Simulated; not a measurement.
# Cd_Zn (−1) in a 72-atom cell of ZnO (P6_3mc), part 2 of 2

How does the lattice of ZnO (P6_3mc) respond to Cd_Zn at charge −1, and which states lie at the filling edge? The model is a cell of 72 host atoms with 1 Zn taken out and 1 Cd put in.

Plane-wave PAW DFT, r2SCAN; relaxation and single points of a defect supercell at fixed charge in a uniform background.

So far: Set-up; Relaxation, r2SCAN.

**2. Relaxation, r2SCAN (continued)**

Level of this step: plane-wave PAW DFT, r2SCAN; relaxation of all atoms of a defect supercell at fixed charge in a uniform background; PAW set soft_1.

Relaxation path:

| step | energy less that of the first step (eV) | largest force component (eV/Å) |
| --- | --- | --- |
| 1 | 0.0000 | 2.9494 |
| 2 | -1.4440 | 0.8002 |
| 3 | -1.9459 | 0.0968 |
| 4 | -1.9524 | 0.0192 |
| 5 | -1.9524 | 0.0192 |

The atoms that moved most (Å, from the sites as typed, ahead of the random displacement, the mean shift of all atoms taken out):

```
atom      dx      dy      dz  length
 O40  -0.003   0.003   0.212   0.212
 O43   0.000   0.175  -0.076   0.191
 O11  -0.149  -0.091  -0.072   0.189
 O35   0.146  -0.081  -0.075   0.183
Zn45  -0.001   0.034   0.050   0.061
Zn13  -0.027  -0.016   0.052   0.061
Zn33   0.023  -0.012  -0.053   0.059
Zn41   0.001   0.022  -0.052   0.057
```

The largest force component ends at 0.0192 eV/Å, within the tolerance of 0.02 eV/Å. The energy fell by 1.95 eV, counted from the randomly displaced start.

Neighbours of Cd38 at the end:

| atom | distance (Å) |
| --- | --- |
| O11 | 2.160 |
| O43 | 2.161 |
| O35 | 2.162 |
| O40 | 2.180 |
| O36 | 3.229 |
| Zn45 | 3.257 |
| Zn13 | 3.257 |
| Zn37 | 3.258 |
| Zn14 | 3.258 |
| Zn46 | 3.261 |
| Zn70 | 3.263 |
| Zn30 | 3.266 |
| Zn9 | 3.268 |
| Zn41 | 3.268 |
| Zn6 | 3.269 |
| Zn62 | 3.270 |

**3. Levels and charges at this geometry**

Defect states can disperse in a cell of this size, so the energy is taken again at a 2×2×2 shifted mesh, on the relaxed structure. This run also reports how far each state near the gap is spread, and the spin density at the nuclei.

The sampling is now a 2×2×2 shifted mesh.

Contents of qm1_M1.point/input.yaml:

```yaml
crystal:
  checkpoint: "../qm1_M1.relax.run"
  host: checkpoint
total_charge: -1
basis:
  ecutwfc: 500
  xc_grid: 2
hamiltonian:
  xc: r2scan
  pseudopotentials: { kind: paw, paw: { folder: soft_1 } }
kpoints:
  mp_grid: { grid: [2, 2, 2], shift: [0.5, 0.5, 0.5] }
magnetization:
  spin_polarized: true
  initial_magnetization: 1
  spin_locking: { lock_magnetization: hard }
scf:
  occupations: { method: fermi_dirac, width: 0.01 }
  max_iter: 100
output:
  forces: true
  eigenvalues: true
  charged_corrections:
    epsilon: [5.3, 5.3, 5.34]
    static_epsilon: [10.07, 10.07, 10.93]
    defect_position: [0.444444, 0.555556, 0.500209]
  eigenstates: { localisation: true }
  populations: true
  efg: {}
  band_densities: [{ bands: [v1, v1] }, { bands: [c1, c1] }]
  write_density: true
  write_potential: true
  volumetric_format: npy
checkpoint:
  read: "../qm1_M1.relax.run"
  write: "../qm1_M1.point.run"
  compress: false
  write_wavefunctions: false
  write_every: 100000
```

Command:

```bash
dft run input.yaml --threads 4 --pin off --max-ram 15073MiB --backend cpu --events-out ev --progress --plain --runs-dir out
```

Numbers of over 12 decimals in the logs are rounded to 6 here.

Log:

```text
[...]
crystal.checkpoint: the structure is that of <dir>, a `relax` run, at its step 5: its result, under r2scan at a charge of -1 e; 72 atoms read, 0 with a starting moment; crystal.structure_sha256 for this input is
Cd: output.efg is read without spin–orbit coupling, which moves field gradients at and beside such atoms by some per cent and up to a factor of two; PAW files take it under magnetization.noncollinear and magnetization.spin_orbit
[...]
Crystal: 72 atoms, lattice volume = 850.248 Å³
Basis set: ecut = 500 eV, 21561 PW (Γ), exchange–correlation on 144×144×160 points (8 copies of the dense FFT grid, shifted against one another)
Bands: 401, of which v1, the nominal top of the filled ones, is band 329 counted from 1 (328 counted from 0)
Symmetry: 1 space group operations
[...]
k-points: 4 of 8 (time reversal used)
[...]
Stability of the state it starts from, as read at its close in the collinear treatment: not read, because the mixer in use, unlike msr1, does not test its closes by its own steps (another_mixer); its run was given moments
Starting moments: Σ|m| = 1 μB on 72 of 72 sites; this step starts from the density that it was given
[...]
SCF iter   9: F=-145149.591519 eV  HF=-145149.591519 eV  |F-HF|=4.63e-9  |Δ(HF+E_count)|=   2.04e-8  Δρ=1.49e-6 (↑1.49e-6 ↓1.49e-6)  dr2=4.62e-8  dr2_τ=6.22e-10  dr2_m=5.04e-10  M=1.000 μB ∫|m|=1.025 μB  ethr=1.52e-11  ⟨swp⟩=7.4  Hψ=16631  notcnv=0
SCF 1 converged in 9 iterations: F = -145149.591519 eV  dr2 = 4.62e-8
[...]
this state was not tested for a lower state beside it, because the mixer in use, unlike msr1, does not test its closes by its own steps (another_mixer; see scf.mixing.algorithm and scf.lower_state_search)
SCF converged after 9 iterations
Magnetization: 1.0000 μB (329.0000 up, 328.0000 down)
Absolute magnetization: 1.0380 μB (∫|ρ↑−ρ↓|, with the PAW one-centre terms)
[...]
Per-site moments (μB) at R_I (Å): [(0.00179242, 0.810335), (0.0017834, 0.810235), (0.010567, 0.811756), [... 69 left out ...]
Free energy (F): -145149.591519 eV
[...]
Internal energy: -145149.591519 eV  (E = F + TS)
E sigma→0 (E₀):  -145149.591519 eV
Fermi energy:    9.373687 (↑ 10.027811, ↓ 8.084442) eV
[...]
--- Forces (eV/Å), atoms counted from 1 ---
  atom   1  Zn    -0.01381866     0.00618574    -0.00118881
  atom   2  Zn    -0.00058802    -0.00821126     0.00336258
  [... 8 atoms left out ...]
  atom  11  O      0.01083613     0.03058093    -0.00173356
  [... 18 atoms left out ...]
  atom  30  Zn     0.00861013    -0.01216434     0.01114813
  [... 4 atoms left out ...]
  atom  35  O     -0.01170058     0.00689102     0.00366747
  atom  36  O     -0.00252861     0.00095632     0.00663867
  atom  37  Zn    -0.00612412     0.00209492     0.01143919
  atom  38  Cd     0.01532451    -0.00567087     0.00064543
  [... 1 atom left out ...]
  atom  40  O      0.00654448    -0.00076244    -0.01711771
  [... 2 atoms left out ...]
  atom  43  O     -0.01168188    -0.02781862     0.01409081
  [... 18 atoms left out ...]
  atom  62  Zn     0.00127800     0.00072321     0.00955177
  [... 7 atoms left out ...]
  atom  70  Zn     0.00989933     0.00135471     0.01389752
  [... 2 atoms left out ...]
  max |Σ_I F_I| component: 2.16e-2 eV/Å
--- PAW observables at the nuclei: V_zz in 10²¹ V/m², potentials from the cell's mean, atoms counted from 1 ---
  [... 20 lines on atoms farther from the defect left out ...]
  atom  11  O  V_zz =    -1.172962   η = 0.0678   by run symmetry: allowed
            electrostatic potential = -624.330030 V   contact ρ = 2155.847156 e/Å³   contact ρ_s (e/Å³): all electrons +0.505136, valence +0.502383
  [... 36 lines on atoms farther from the defect left out ...]
  atom  30  Zn V_zz =    -1.224228   η = 0.7274   by run symmetry: allowed
[...]
atom  35  O  V_zz =    -1.077777   η = 0.0122   by run symmetry: allowed
[...]
atom  36  O  V_zz =    -0.486635   η = 0.1159   by run symmetry: allowed
[...]
atom  37  Zn V_zz =    -1.083105   η = 0.8649   by run symmetry: allowed
[...]
atom  38  Cd V_zz =    +1.008107   η = 0.4408   by run symmetry: allowed
[...]
atom  40  O  V_zz =    -1.091723   η = 0.0682   by run symmetry: allowed
[...]
atom  43  O  V_zz =    -1.193221   η = 0.0341   by run symmetry: allowed
[...]
atom  62  Zn V_zz =    -1.171554   η = 0.7765   by run symmetry: allowed
[...]
atom  70  Zn V_zz =    -1.185290   η = 0.7714   by run symmetry: allowed
[...]
F Makov-Payne    = n/a  (the rows are of the electrons' constant alone; dft place-levels tells what screens the charge)
[...]
--- Band table (eV; the first three rows and the last of 8) ---
[...]
[... further k-points left out ...]
--- Löwdin populations: 72 sites ---
  site symbol       q [e]    m [muB]
     0     Zn     10.5331     0.0145
     1     Zn     10.5326     0.0141
  [... 8 atoms left out ...]
    10      O      7.3148     0.0139
  [... 18 atoms left out ...]
    29     Zn     10.5340     0.0164
  [... 4 atoms left out ...]
    34      O      7.3149     0.0135
    35      O      7.3183     0.0108
    36     Zn     10.5382     0.0181
    37     Cd     18.6100     0.0418
  [... 1 atom left out ...]
    39      O      7.3115     0.0136
  [... 2 atoms left out ...]
    42      O      7.3146     0.0139
  [... 18 atoms left out ...]
    61     Zn     10.5344     0.0165
  [... 7 atoms left out ...]
    69     Zn     10.5338     0.0160
  [... 2 atoms left out ...]
  spilling = 0.009228 (of n_electrons = 657.000000)
--- Band densities, each state counted as filled ---
  window                                       electrons  max residual (eV)  cut levels
  bands: [v1, v1]                    1.000000 + 1.000000             1.3e-4           0
  bands: [c1, c1]                    1.000000 + 1.000000             1.5e-4           0
```

Wall time 8.5 min (4 threads of Arm Neoverse V1, shared host); peak memory 8.4 GiB.

Reading the cycles: dr2 is the Hartree energy of the density residual (eV), the measure of convergence; HF is the Harris–Foulkes estimate of the energy, which meets the free energy F at convergence.

Under r2SCAN at a 2×2×2 shifted mesh the largest force component on this structure is 0.03 eV/Å.

States next to the filling edge at the first k-point, on the run's own zero (eigenstates.tsv). The participation number counts the atoms that a state is spread over, of 72; bands count from 0.

```csv
spin,band,energy (eV),occupation,participation,largest share on,share
down,322,6.686,1.00,59.1,O39,0.03
down,323,6.698,1.00,50.8,O44,0.04
down,324,6.718,1.00,55.8,O35,0.04
down,325,6.751,1.00,55.1,O51,0.04
down,326,6.865,1.00,62.9,O51,0.02
down,327,6.946,1.00,60.2,O35,0.03
down,328,9.691,0.00,69.1,Cd38,0.03
down,329,10.516,0.00,51.8,Cd38,0.06
down,330,10.621,0.00,59.5,Zn29,0.03
down,331,10.870,0.00,68.2,O36,0.02
down,332,11.455,0.00,54.7,Cd38,0.04
up,323,6.681,1.00,51.3,O44,0.04
up,324,6.700,1.00,55.8,O35,0.04
up,325,6.732,1.00,55.3,O51,0.04
up,326,6.847,1.00,63.0,O51,0.02
up,327,6.929,1.00,60.5,O35,0.03
up,328,9.648,1.00,68.7,Cd38,0.03
up,329,10.469,0.00,51.3,Cd38,0.06
up,330,10.582,0.00,59.5,Zn29,0.03
up,331,10.829,0.00,67.9,O36,0.02
up,332,11.413,0.00,54.6,Cd38,0.04
up,333,11.514,0.00,57.3,O63,0.03
```

Valence electrons by atom (Löwdin), nearest atoms first, with the excess over far atoms of the same element, which can also hold differences between inequivalent host sites (the log counts sites from 0):

```
atom  distance from the centre (Å)  electrons  excess
Cd38                          0.01     18.610       -
 O35                          2.15      7.315  -0.011
 O43                          2.16      7.315  -0.011
 O11                          2.17      7.315  -0.011
 O40                          2.19      7.311  -0.014
 O36                          3.22      7.318  -0.007
Zn70                          3.26     10.534   0.000
Zn37                          3.26     10.538   0.004
```

The atoms' spheres hold 0.44 of the 1 μB, none over 0.02 μB.

Isotropic hyperfine couplings from the contact spin densities (Fermi contact term with core polarisation, no dipolar part), the largest:

| atom | isotope | distance from the centre (Å) | contact spin density (e/Å³) | A (MHz) |
| --- | --- | --- | --- | --- |
| Cd38 | 111Cd | 0.01 | 3.35 | -472.1 |
| O40 | 17O | 2.19 | 0.574 | -51.6 |
| O43 | 17O | 2.16 | 0.508 | -45.6 |
| O11 | 17O | 2.17 | 0.505 | -45.4 |
| O35 | 17O | 2.15 | 0.503 | -45.2 |
| O48 | 17O | 3.80 | 0.480 | -43.1 |
| O16 | 17O | 3.80 | 0.479 | -43.0 |
| O64 | 17O | 3.78 | 0.477 | -42.8 |
| O32 | 17O | 3.79 | 0.474 | -42.6 |
| O19 | 17O | 3.79 | 0.469 | -42.2 |

Spin density in the ac plane at fractional y = 0.556, through the centre, with atoms of Zn and O and Cd within 0.45 Å of it.

Ten even steps from '_' (-0.13 × 1e-2 e/Å³) to '@' (2.43 × 1e-2 e/Å³), each cell a mean:
```
______________________________________________________
____....________________________________....__________
____......____________......____________......________
______________________________________________________
..__________........__________........__________......
____________......____....____......____________......
__..==++::____..____..**%%--____....__..==++::____....
__..++%%==____..____..##@@--____..____..**%%--________
____..::..____....____....______..______..::..________
____________..........____..........______________..__
..________............______............______....____
__________....__....____..__......__..________________
______________________________________________________
______..____________..........________________________
____....____________..........__________....__________
__________________............________________________
____________........__________......____________......
____________......____....____......______________....
__..==++::____..____..++**::____..____..==++::________
__..++##--__________..++##--__________..++##--________
____..::..____________....______________..::..________
______________________________________________________
..________..______....______....____..________....____
____________________________..________________________
```
Columns run along a (9.7 Å), rows up along c (10.4 Å). Atoms in or near the plane, at fractional coordinates: Zn at (0.11, 0.00), O at (0.11, 0.19), Zn at (0.11, 0.50), O at (0.11, 0.69), Zn at (0.44, 0.00), O at (0.44, 0.19), Cd at (0.44, 0.50), O at (0.44, 0.71), Zn at (0.78, 0.00), O at (0.78, 0.19), Zn at (0.78, 0.50), O at (0.78, 0.69).

Valence density in the ac plane at fractional y = 0.556, through the centre, with atoms of Zn and O and Cd within 0.45 Å of it. It is the smooth field of the valence electrons, not physical close to the nuclei.

Ten steps, logarithmic in the rise over the least value, from '0' (0 e/Å³) to '9' (29 e/Å³), each cell a mean:
```
137852111137852111137852111
112321111112321111112321111
000000000000000000000000010
000000000000000000000000000
000000000001110000000000000
113321111124432111112321111
135642111146652111135642111
146652100135642000146652100
124431000013321000124431000
012210000012220000012210000
025531000146752000024531000
149962000268974100148972100
147852111258873111137852111
112321111124531111112321111
000000000001100000000000000
000000000000000000000000000
000000000000000000000000000
112321111113321111112321111
135642111135642111135642111
146652100146652100146752100
124431000024431000124531000
012210000012210000012210000
024531000024531000024531000
149962100148962100148962100
```
Columns run along a (9.7 Å), rows up along c (10.4 Å). Atoms in or near the plane, at fractional coordinates: Zn at (0.11, 0.00), O at (0.11, 0.19), Zn at (0.11, 0.50), O at (0.11, 0.69), Zn at (0.44, 0.00), O at (0.44, 0.19), Cd at (0.44, 0.50), O at (0.44, 0.71), Zn at (0.78, 0.00), O at (0.78, 0.19), Zn at (0.78, 0.50), O at (0.78, 0.69).

Electrostatic potential energy in the ac plane at fractional y = 0.556, through the centre, with atoms of Zn and O and Cd within 0.45 Å of it. With pseudopotentials it is smooth inside the atoms' cores, unlike the true potential.

Ten even steps from '_' (-48 eV) to '@' (12 eV), each cell a mean:
```
%%==____::##@@@@@@%%==____::**@@@@@@%%==____..**@@@@@@
@@##++++**@@@@@@@@@@%%++++**@@@@@@@@@@%%++==**%%@@@@@@
@@@@@@@@@@@@@@@@@@@@@@@@@@@@@@@@@@@@@@@@@@@@@@@@@@@@@@
@@@@@@@@@@@@@@@@@@@@@@@@@@@@@@@@@@@@@@@@@@@@@@@@@@@@@@
@@@@@@@@@@@@@@@@@@@@@@@@@@@@@@@@@@@@@@@@@@@@@@@@@@@@@@
@@@@%%%%@@@@%%%%%%@@%%**++##@@@@%%%%@@@@%%%%@@@@%%%%%%
@@##--::++@@@@%%@@@@**::..==%%@@%%%%@@##--::++@@@@%%%%
@@**::..==@@@@@@@@@@##----++@@@@@@@@@@**::..==%%@@@@@@
@@@@**++##@@@@@@@@@@@@%%%%@@@@@@@@@@@@@@**++##@@@@@@@@
@@@@%%%%%%@@@@@@@@@@%%####%%@@@@@@@@@@@@%%%%%%@@@@@@@@
@@++::::==%%@@@@@@%%**++==++##@@@@@@@@**--::==##@@@@@@
%%::____..**@@@@@@##++----==**%%@@@@%%--______++@@@@@@
%%--____::##@@@@@@##++====++**@@@@@@%%==____..**@@@@@@
@@##++++##@@@@@@@@@@##**++**%%@@@@@@@@%%++==**%%@@@@@@
@@@@@@@@@@@@@@@@@@@@@@%%%%@@@@@@@@@@@@@@@@@@@@@@@@@@@@
@@@@@@@@@@@@@@@@@@@@@@@@@@@@@@@@@@@@@@@@@@@@@@@@@@@@@@
@@@@@@@@@@@@@@@@@@@@@@@@@@@@@@@@@@@@@@@@@@@@@@@@@@@@@@
@@@@%%%%@@@@%%%%%%@@@@%%%%@@@@@@%%%%@@@@%%%%@@@@%%%%%%
@@##----++@@@@%%%%@@##--::++@@@@%%%%@@##==--++%%@@%%%%
@@**::..==@@@@@@@@@@**::..==%%@@@@@@@@**::..==%%@@@@@@
@@%%**++##@@@@@@@@@@@@**++##@@@@@@@@@@@@**++##@@@@@@@@
@@@@%%%%%%@@@@@@@@@@@@%%%%%%@@@@@@@@@@@@%%##%%@@@@@@@@
@@**::::==%%@@@@@@@@**::::==%%@@@@@@@@**--::==%%@@@@@@
%%--____..**@@@@@@%%--____..**@@@@@@%%--____..++@@@@@@
```
Columns run along a (9.7 Å; values clipped at the 3rd and 97th percentile), rows up along c (10.4 Å). Atoms in or near the plane, at fractional coordinates: Zn at (0.11, 0.00), O at (0.11, 0.19), Zn at (0.11, 0.50), O at (0.11, 0.69), Zn at (0.44, 0.00), O at (0.44, 0.19), Cd at (0.44, 0.50), O at (0.44, 0.71), Zn at (0.78, 0.00), O at (0.78, 0.19), Zn at (0.78, 0.50), O at (0.78, 0.69).

From the caveats of place-levels on the r2SCAN run of this state at a 2×2×2 shifted mesh, each cut to its opening words:

- charge −1 (1 μB): it parts from the run at its places by a charge that spreads by about 3.2 Å along one vector (1.5 Å or more is wide), by its potential at epsilon [5.3, 5.3, [...]
- charge −1 (1 μB): a band-filling correction moves a carrier to the host's band edge, which changes its energy by -1.125 eV
- charge −1 (1 μB): its displacements don't fall off away from the defect: farther atoms stand 0.014 Å off the host's places
- charge −1 (1 μB): its moments are held at its close (magnetization.spin_locking), by a field of 0.274 eV a Bohr magneton, and its energy and levels are of the state that this [...]
- charge −1 (1 μB): flagged: stability check not made

**4. Outcome**

```json
{
  "charge": "−1",
  "total moment": "1.00 μB, locked in the input",
  "energy gained in the first finished relaxation of this state as set up": "1.95 eV, from the randomly displaced start",
  "largest displacement from the ideal sites": "0.21 Å",
  "neighbours of Cd38": "O 2.16, O 2.16, O 2.16, O 2.18, O 3.23, Zn 3.26, Zn 3.26, Zn 3.26, Zn 3.26, Zn 3.26, Zn 3.26, Zn 3.27, Zn 3.27, Zn 3.27 Å",
  "move of Cd38 off its site": "0.01 Å",
  "states at the filling edge": "highest filled above lowest empty"
}
```

In words: At charge −1 the cell relaxes by 1.95 eV from its start (a figure that depends in part on that start) in its first finished relaxation; after the last one (r2SCAN) atoms stand up to 0.21 Å from the ideal sites. place-levels (r2SCAN) holds charge −1 at 1 μB, and puts (0/−1) at 1.26 eV (with band filling) above the valence top, with a gap of 1.23 eV. The energy fell by 1.952 eV from the randomly displaced start; against the sites as typed, O40 ends farthest off, by 0.21 Å, once the mean shift is taken out. Against a neutral run at the same places, place-levels reads the difference in charge as wide (3.20 Å where it is widest against the cell, wide from 1.46 Å); the carrier so read can be that of either run. Under r2SCAN at a 2×2×2 shifted mesh, the highest filled level lies above the lowest empty one, over k-points or spin channels, under a smearing of 0.01 eV. Under r2SCAN at a 2×2×2 shifted mesh, the place-levels run that reads this state adds a band-filling term of -1.12 eV, which it does where it finds carriers beyond a band edge of the host. Under r2SCAN the spin or a carrier reads as spread out; as far as it is, those hyperfine couplings shrink as the cell grows and aren't those of a centre alone. What this leaves open: r2SCAN makes the gap too small and tends to spread out bound carriers; spin–orbit coupling, which can matter with heavy atoms, is left out.

[Logs are printed without paths, hosts, clocks, repeated set-up lines and the standing remarks that a program may print on its own settings, such as how far it seeks lower states.]

[Hosts, paths, dates, database ids (printed as entryN), source tags and the programs' standing remarks are cut or masked in the printed files.]

[A defect's name tells the site on which it was built; relaxed atoms can leave that site.]

[For some hosts the program warned that the k-mesh of the response run may be too coarse for force constants and the static dielectric constant; such warnings are not shown here.]
